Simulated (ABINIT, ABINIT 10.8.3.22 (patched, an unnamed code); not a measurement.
## Converging GW for BeTe (F-43m) in ABINIT

Aim: raise bands and screening cutoff together for BeTe (F-43m) and follow gap and time.

Program: ABINIT 10.8.3.22 (patched build). Level of theory: LDA and many-body steps on it, plane waves. Results are calculated unless marked as measured.

The database entry behind the starting cell differs from later determinations by our own check (an axis about 1.5 % short against later determinations), so it need not match the best structure at ambient conditions.

### Step 1. Set-up

It takes space group F-43m (No. 216, cubic). The conventional cell has a = 5.540 Å, b = 5.540 Å, c = 5.540 Å, α = 90.00°, β = 90.00°, γ = 90.00°. Nearest to Be lie 4 Te at 2.40 Å. Nearest to Te lie 4 Be at 2.40 Å. Farther neighbours and most contacts between anions are not listed.

As a file:

```cif
data_structure
_symmetry_space_group_name_H-M 'F-43m'
_symmetry_Int_Tables_number 216
_cell_length_a 5.5400
_cell_length_b 5.5400
_cell_length_c 5.5400
_cell_angle_alpha 90.000
_cell_angle_beta 90.000
_cell_angle_gamma 90.000
_cell_volume 170.03
loop_
_atom_site_label
_atom_site_type_symbol
_atom_site_symmetry_multiplicity
_atom_site_Wyckoff_symbol
_atom_site_fract_x
_atom_site_fract_y
_atom_site_fract_z
_atom_site_occupancy
Be1 Be 4 a 0.00000 0.00000 0.00000 1
Te1 Te 4 d 0.25000 0.25000 0.75000 1
```

The cell and positions come from the Crystallography Open Database and are kept as given unless a step says otherwise. Spin-orbit coupling is left out unless a step names it.

### Step 2. Empty states on the mesh, 4×4×4 mesh, 85 bands

This step: ABINIT 10.8.3.22 (patched build); DFT, LDA, plane waves, norm-conserving pseudopotentials.

The sums over transitions need many empty states on a uniform mesh; this step solves for them.

Contents of run.abi:

```
acell 3*1.0 Angstrom
rprim 
  -0.000000000000 2.770000000000 2.770000000000
  2.770000000000 -0.000000000000 2.770000000000
  2.770000000000 2.770000000000 -0.000000000000
ntypat 2
znucl 4 52
natom 2
typat 1 2
xred 
  0.000000000000 0.000000000000 0.000000000000
  0.250000000000 0.250000000000 0.250000000000
pp_dirpath "pseudos"
pseudos "Be.upf, Te.upf"
ecut 38
ngkpt 4 4 4
nshiftk 1
shiftk 0 0 0
kptopt 1
chksymbreak 0
iscf -2
irdden 1
istwfk *1
nband 85
nbdbuf 6
tolwfr 1e-09
nstep 60
prtvol 0
indata_prefix "in"
outdata_prefix "out"
tmpdata_prefix "tmp"
```

Command:

```sh
$ abinit run.abi > log
```

Numbers of over 12 decimals in the logs are rounded to 6 here.

What it wrote:

```text
.Version 10.8.3.22 of ABINIT. v10.8.2 released Aug 2026.

 Symmetries : space group F-4 3 m (#216); Bravais cF (face-center cubic)
[... echo of the input left out ...]
== DATASET  1 ==================================================================
-   mpi_nproc: 1, omp_nthreads: -1 (-1 if OMP is not activated)

--- !DatasetInfo
iteration_state: {dtset: 1, }
dimensions: {natom: 2, nkpt: 8, mband: 85, nsppol: 1, nspinor: 1, nspden: 1, mpw: 3250, }
cutoff_energies: {ecut:  38.0, pawecutdg:  -1.0, }
[...]
2.26744    2.58686    2.58686    2.58686    2.67384    2.67384    2.68820    2.68820
   2.68820    2.71728    2.82200    2.82200    2.82200    2.97222    3.00948    3.00948
   3.00948    3.05354    3.05354    3.06437    3.17384
 prteigrs : prtvol=0 or 1, do not print more k-points.

== END DATASET(S) ==============================================================
================================================================================

 -outvars: echo values of variables after computation  --------
            nband          85
             nkpt           8
          spgroup         216
 [... the other variables as echoed above ...]

 Calculation completed.
```

Run time: 72 s. Hardware: 1 MPI rank of Intel Xeon Platinum 8259CL at 2.50GHz (Skylake/Cascade Lake), shared host; peak memory 0.1 GiB.

This step gave:

| Property | Result |
| --- | --- |
| gap | 1.775 eV |
| k of the valence top | 0, 0, 0 |
| k of the conduction bottom | 0.5, 0.5, 0 |
| least direct gap | 3.600 eV |
| k points computed | 8 |
| lowest point of the top converged band, above the valence top | 70.0731 eV |

On this mesh the gap is 1.775 eV.

The density comes from a self-consistent run that is not shown.

### Step 3. Screening, 4×4×4 mesh, 18 bands, screening to 62.6 eV

The RPA dielectric matrix is built and inverted for each q.

This step: RPA screening on LDA, plane waves, norm-conserving pseudopotentials.

run.abi: that of step 2 with these lines changed.

```diff
@@ -20,10 +20,11 @@
 chksymbreak 0
-iscf -2
-irdden 1
 istwfk *1
-nband 85
-nbdbuf 6
-tolwfr 1e-09
-nstep 60
-prtvol 0
+occopt 1
+irdwfk 1
+optdriver 3
+nband 18
+ecuteps 2.3
+inclvkb 2
+awtr 1
+symchi 1
 indata_prefix "in"
```

Command:

```sh
$ abinit run.abi > log
```

What it wrote:

```text
.Version 10.8.3.22 of ABINIT. v10.8.2 released Aug 2026.

 Symmetries : space group F-4 3 m (#216); Bravais cF (face-center cubic)
[... echo of the input left out ...]
== DATASET  1 ==================================================================
-   mpi_nproc: 1, omp_nthreads: -1 (-1 if OMP is not activated)

--- !DatasetInfo
iteration_state: {dtset: 1, }
dimensions: {natom: 2, nkpt: 8, mband: 18, nsppol: 1, nspinor: 1, nspden: 1, mpw: 3250, }
cutoff_energies: {ecut:  38.0, pawecutdg:  -1.0, }
electrons: {nelect:   2.00000000E+01, charge:   0.00000000E+00, occopt:   1.00000000E+00, tsmear:   1.00000000E-02, }

 SCREENING: Calculation of the susceptibility and dielectric matrices

 Based on a program developped by R.W. Godby, V. Olevano, G. Onida, and L. Reining.
 Incorporated in ABINIT by V. Olevano, G.-M. Rignanese, and M. Torrent.
.Using double precision arithmetic ; gwpc =  8

[... cell and pseudopotentials left out ...]
--------------------------------------------------------------------------------

 ==== K-mesh for the wavefunctions ====
 Number of points in the irreducible wedge :     8
[... list of points left out ...]
 Together with 24 symmetry operations and time-reversal symmetry
 yields    64 points in the full Brillouin Zone.

 ==== Q-mesh for the screening function ====
 Number of points in the irreducible wedge :     8
[... list of points left out ...]
 Together with 24 symmetry operations and time-reversal symmetry
 yields    64 points in the full Brillouin Zone.

 setmesh: FFT mesh size selected  =    25x   25x   25
          total number of points  =        15625

 vcoul_init : cutoff-mode = AUXILIARY_FUNCTION
 q-points for optical limit:   1
     1)      0.000010    0.000020    0.000030

- screening: taking advantage of time-reversal symmetry
- Maximum band index for partially occupied states nbvw = 10
- Remaining bands to be divided among processors   nbcw = 8
- Number of bands treated by each node ~8

 Number of electrons calculated from density =   20.0000; Expected =   20.0000
 average of density, n =  0.069721
 r_s =    1.5072
 omega_plasma =   25.4705 [eV]

 calculating chi0 at frequencies [eV] :
  1    0.000000E+00    0.000000E+00
  2    0.000000E+00    2.547051E+01

--------------------------------------------------------------------------------
  q-point number  1        q = ( 0.000000, 0.000000, 0.000000) [r.l.u.]
--------------------------------------------------------------------------------
[... chi0 elements left out ...]
 For q-point:  0.000010 0.000020 0.000030
  dielectric constant =   9.1875
  dielectric constant without local fields =  10.4683

  Average fulfillment of the sum rule on Im[epsilon] for q-point    1 :     13.68  [%]
[... wings left out ...]
  q-point number  2        q = ( 0.250000, 0.000000, 0.000000) [r.l.u.]
--------------------------------------------------------------------------------
[... chi0 elements left out ...]
  Average fulfillment of the sum rule on Im[epsilon] for q-point    2 :     37.50  [%]

 [... 6 further q-points ...]
```

Wall time 6.1 s (1 MPI rank); peak memory 0.18 GiB.

Numbers from this step:

- ε∞ with local fields, on this mesh, along the program's q direction: 9.188
- the same without local fields: 10.47
- plasma frequency: 25.47 eV
- plane waves in the screening matrix: 59

Local fields lower ε∞ by 12 %. On a Γ-centred mesh this coarse the value itself is usually too large, while a short band sum pulls it down.

### Step 4. 18 bands, 62.6 eV

The self-energy is evaluated for the states that the input lists, and the levels follow from it, in one-shot runs by the linearised quasiparticle equation.

This step: G0W0 on LDA, plane waves, norm-conserving pseudopotentials.

run.abi: that of step 3 with these lines changed.

```diff
@@ -23,8 +23,17 @@
 irdwfk 1
-optdriver 3
+optdriver 4
 nband 18
+gwcalctyp 0
+ecutsigx 38
+symsigma 1
+nkptgw 2
+kptgw 
+  0.0000000000 0.0000000000 0.0000000000
+  0.5000000000 0.5000000000 0.0000000000
+bdgw 
+  8 13
+  9 12
 ecuteps 2.3
-inclvkb 2
-awtr 1
-symchi 1
+irdscr 1
+ppmodel 1
 indata_prefix "in"
```

Command:

```sh
$ abinit run.abi > log
```

What it wrote:

```text
.Version 10.8.3.22 of ABINIT. v10.8.2 released Aug 2026.

 Symmetries : space group F-4 3 m (#216); Bravais cF (face-center cubic)
[... echo of the input left out ...]
== DATASET  1 ==================================================================
-   mpi_nproc: 1, omp_nthreads: -1 (-1 if OMP is not activated)

--- !DatasetInfo
iteration_state: {dtset: 1, }
dimensions: {natom: 2, nkpt: 8, mband: 18, nsppol: 1, nspinor: 1, nspden: 1, mpw: 3250, }
cutoff_energies: {ecut:  38.0, pawecutdg:  -1.0, }
electrons: {nelect:   2.00000000E+01, charge:   0.00000000E+00, occopt:   1.00000000E+00, tsmear:   1.00000000E-02, }

 SIGMA: Calculation of the GW corrections

 Based on a program developped by R.W. Godby, V. Olevano, G. Onida, and L. Reining.
 Incorporated in ABINIT by V. Olevano, G.-M. Rignanese, and M. Torrent.
.Using double precision arithmetic ; gwpc =  8

[... cell and pseudopotentials left out ...]
--------------------------------------------------------------------------------

 ==== K-mesh for the wavefunctions ====
 Number of points in the irreducible wedge :     8
[... list of points left out ...]
 Together with 24 symmetry operations and time-reversal symmetry
 yields    64 points in the full Brillouin Zone.

 ==== Q-mesh for screening function ====
 Number of points in the irreducible wedge :     8
[... list of points left out ...]
 Together with 24 symmetry operations and time-reversal symmetry
 yields    64 points in the full Brillouin Zone.

 vcoul_init : cutoff-mode = AUXILIARY_FUNCTION
 q-points for optical limit:   1
     1)      0.000010    0.000020    0.000030
 setmesh: FFT mesh size selected  =    45x   45x   45
          total number of points  =        91125

 Number of electrons calculated from density =   20.0000; Expected =   20.0000
 average of density, n =  0.069721
 r_s =    1.5072
 omega_plasma =   25.4705 [eV]

 === KS Band Gaps ===
  >>>> For spin  1
   Minimum direct gap =   3.6005 [eV], located at k-point      :   0.0000  0.0000  0.0000
   Fundamental gap    =   1.7748 [eV], Top of valence bands at :   0.0000  0.0000  0.0000
                                       Bottom of conduction at :   0.5000  0.5000  0.0000
 SIGMA fundamental parameters:
 PLASMON POLE MODEL  1
 number of plane-waves for SigmaX                 3143
 number of plane-waves for SigmaC and W             59
 number of plane-waves for wavefunctions          3143
 number of bands                                    18
 number of independent spin polarizations            1
 number of spinorial components                      1
 number of k-points in IBZ                           8
 number of q-points in IBZ                           8
 number of symmetry operations                      24
 number of k-points in BZ                           64
 number of q-points in BZ                           64
 number of frequencies for dSigma/dE                 9
 frequency step for dSigma/dE [eV]                0.25
 number of omega for Sigma on real axis              0
 max omega for Sigma on real axis  [eV]           0.00
 zcut for avoiding poles [eV]                     0.10

 EPSILON^-1 parameters (SCR file):
 dimension of the eps^-1 matrix on file             59
 dimension of the eps^-1 matrix used                59
 number of plane-waves for wavefunctions          3143
 number of bands                                    18
 number of q-points in IBZ                           8
 number of frequencies                               2
 number of real frequencies                          1
 number of imag frequencies                          1

 matrix elements of self-energy operator (all in [eV])

 Perturbative Calculation

--- !SelfEnergy_ee
iteration_state: {dtset: 1, }
kpoint     : [   0.000,    0.000,    0.000, ]
spin       : 1
KS_gap     :    3.600
QP_gap     :    5.396
Delta_QP_KS:    1.795
data: !SigmaeeData |
     Band     E0 <VxcDFT>   SigX SigC(E0)      Z dSigC/dE  Sig(E)    E-E0       E
        8   4.477 -12.924 -15.485   2.479   0.818  -0.223 -12.991  -0.067   4.410
        9   4.477 -12.924 -15.485   2.479   0.818  -0.223 -12.991  -0.067   4.410
       10   4.477 -12.924 -15.485   2.479   0.818  -0.223 -12.991  -0.067   4.410
       11   8.077 -10.658  -5.759  -2.773   0.813  -0.230  -8.930   1.728   9.806
       12   8.077 -10.658  -5.759  -2.773   0.813  -0.230  -8.930   1.728   9.806
       13   8.077 -10.658  -5.759  -2.773   0.813  -0.230  -8.930   1.728   9.806

--- !SelfEnergy_ee
iteration_state: {dtset: 1, }
kpoint     : [   0.500,    0.500,    0.000, ]
spin       : 1
KS_gap     :    4.592
QP_gap     :    6.112
Delta_QP_KS:    1.520
data: !SigmaeeData |
     Band     E0 <VxcDFT>   SigX SigC(E0)      Z dSigC/dE  Sig(E)    E-E0       E
        9   1.660 -11.681 -14.969   2.971   0.792  -0.262 -11.933  -0.251   1.409
       10   1.660 -11.681 -14.969   2.971   0.792  -0.262 -11.933  -0.251   1.409
       11   6.252  -9.265  -4.980  -2.748   0.825  -0.212  -7.996   1.269   7.521
       12   7.107  -9.984  -5.491  -2.740   0.820  -0.220  -8.548   1.436   8.543

== END DATASET(S) ==============================================================
================================================================================

 -outvars: echo values of variables after computation  --------
           etotal      0.0000000000E+00
            nband          18
             nkpt           8
          spgroup         216
 [... the other variables as echoed above ...]

 Calculation completed.
```

Run time: 5 s. Hardware: 1 MPI rank; peak memory 0.23 GiB.

This step gave:

| Property | Result |
| --- | --- |
| G0W0 gap on the points computed | 3.111 eV |
| starting gap on the mesh | 1.775 eV |
| k of the valence top | 0, 0, 0 |
| k of the conduction bottom | 0.5, 0.5, 0 |
| Z at the valence top | 0.818 |
| Z at the conduction bottom | 0.825 |
| least direct G0W0 gap on the computed points | 5.396 eV |

The gap on the mesh goes from 1.77 eV to 3.11 eV, a correction of +1.34 eV.

### Step 5. Screening, 4×4×4 mesh, 38 bands, screening to 114.3 eV

This step: RPA screening on LDA, plane waves, norm-conserving pseudopotentials.

run.abi: that of step 4 with these lines changed.

```diff
@@ -23,17 +23,8 @@
 irdwfk 1
-optdriver 4
-nband 18
-gwcalctyp 0
-ecutsigx 38
-symsigma 1
-nkptgw 2
-kptgw 
-  0.0000000000 0.0000000000 0.0000000000
-  0.5000000000 0.5000000000 0.0000000000
-bdgw 
-  8 13
-  9 12
-ecuteps 2.3
-irdscr 1
-ppmodel 1
+optdriver 3
+nband 38
+ecuteps 4.2
+inclvkb 2
+awtr 1
+symchi 1
 indata_prefix "in"
```

Command:

```sh
$ abinit run.abi > log
```

What it wrote:

```text
.Version 10.8.3.22 of ABINIT. v10.8.2 released Aug 2026.

 Symmetries : space group F-4 3 m (#216); Bravais cF (face-center cubic)
[... echo of the input left out ...]
== DATASET  1 ==================================================================
-   mpi_nproc: 1, omp_nthreads: -1 (-1 if OMP is not activated)

--- !DatasetInfo
iteration_state: {dtset: 1, }
dimensions: {natom: 2, nkpt: 8, mband: 38, nsppol: 1, nspinor: 1, nspden: 1, mpw: 3250, }
cutoff_energies: {ecut:  38.0, pawecutdg:  -1.0, }
electrons: {nelect:   2.00000000E+01, charge:   0.00000000E+00, occopt:   1.00000000E+00, tsmear:   1.00000000E-02, }

 SCREENING: Calculation of the susceptibility and dielectric matrices

 Based on a program developped by R.W. Godby, V. Olevano, G. Onida, and L. Reining.
 Incorporated in ABINIT by V. Olevano, G.-M. Rignanese, and M. Torrent.
.Using double precision arithmetic ; gwpc =  8

[... cell and pseudopotentials left out ...]
--------------------------------------------------------------------------------

 ==== K-mesh for the wavefunctions ====
 Number of points in the irreducible wedge :     8
[... list of points left out ...]
 Together with 24 symmetry operations and time-reversal symmetry
 yields    64 points in the full Brillouin Zone.

 ==== Q-mesh for the screening function ====
 Number of points in the irreducible wedge :     8
[... list of points left out ...]
 Together with 24 symmetry operations and time-reversal symmetry
 yields    64 points in the full Brillouin Zone.

 setmesh: FFT mesh size selected  =    27x   27x   27
          total number of points  =        19683

 vcoul_init : cutoff-mode = AUXILIARY_FUNCTION
 q-points for optical limit:   1
     1)      0.000010    0.000020    0.000030

- screening: taking advantage of time-reversal symmetry
- Maximum band index for partially occupied states nbvw = 10
- Remaining bands to be divided among processors   nbcw = 28
- Number of bands treated by each node ~28

 Number of electrons calculated from density =   20.0000; Expected =   20.0000
 average of density, n =  0.069721
 r_s =    1.5072
 omega_plasma =   25.4705 [eV]

 calculating chi0 at frequencies [eV] :
  1    0.000000E+00    0.000000E+00
  2    0.000000E+00    2.547051E+01

--------------------------------------------------------------------------------
  q-point number  1        q = ( 0.000000, 0.000000, 0.000000) [r.l.u.]
--------------------------------------------------------------------------------
[... chi0 elements left out ...]
 For q-point:  0.000010 0.000020 0.000030
  dielectric constant =   9.2587
  dielectric constant without local fields =  10.5380

  Average fulfillment of the sum rule on Im[epsilon] for q-point    1 :     43.36  [%]
[... wings left out ...]
  q-point number  2        q = ( 0.250000, 0.000000, 0.000000) [r.l.u.]
--------------------------------------------------------------------------------
[... chi0 elements left out ...]
  Average fulfillment of the sum rule on Im[epsilon] for q-point    2 :     60.95  [%]

 [... 6 further q-points ...]
```

Run time: 20 s. Hardware: 1 MPI rank; peak memory 0.19 GiB.

This step gave:

```
ε∞ with local fields, on this mesh, along the program's q direction : 9.259
the same without local fields                                       : 10.54
plasma frequency                                                    : 25.47 eV
plane waves in the screening matrix                                 : 113
```

[end of part 1 of 2]

[Paths, hosts, dates, memory and timing lines, banners, echoed tables and standing remarks are left out of the program output.]

[Logs are printed without paths, hosts, clocks, repeated set-up lines and the standing remarks that a program may print on its own settings, such as how far it seeks lower states.]

[Runs of the session that timed out or met a known fault of the program may be left out.]

[Hosts, paths, dates, database ids (printed as entryN), source tags and the programs' standing remarks are cut or masked in the printed files.]

[G0W0 gaps are taken among the corrected bands and points alone; a level outside them can change the order at an edge.]

[Where the unnamed code stands beside ABINIT at settings called matched, ABINIT's density can come from a denser mesh and the files from another edition; pairs whose starting gaps differed by over 0.03 eV were left out, so agreement reads better than it is.]
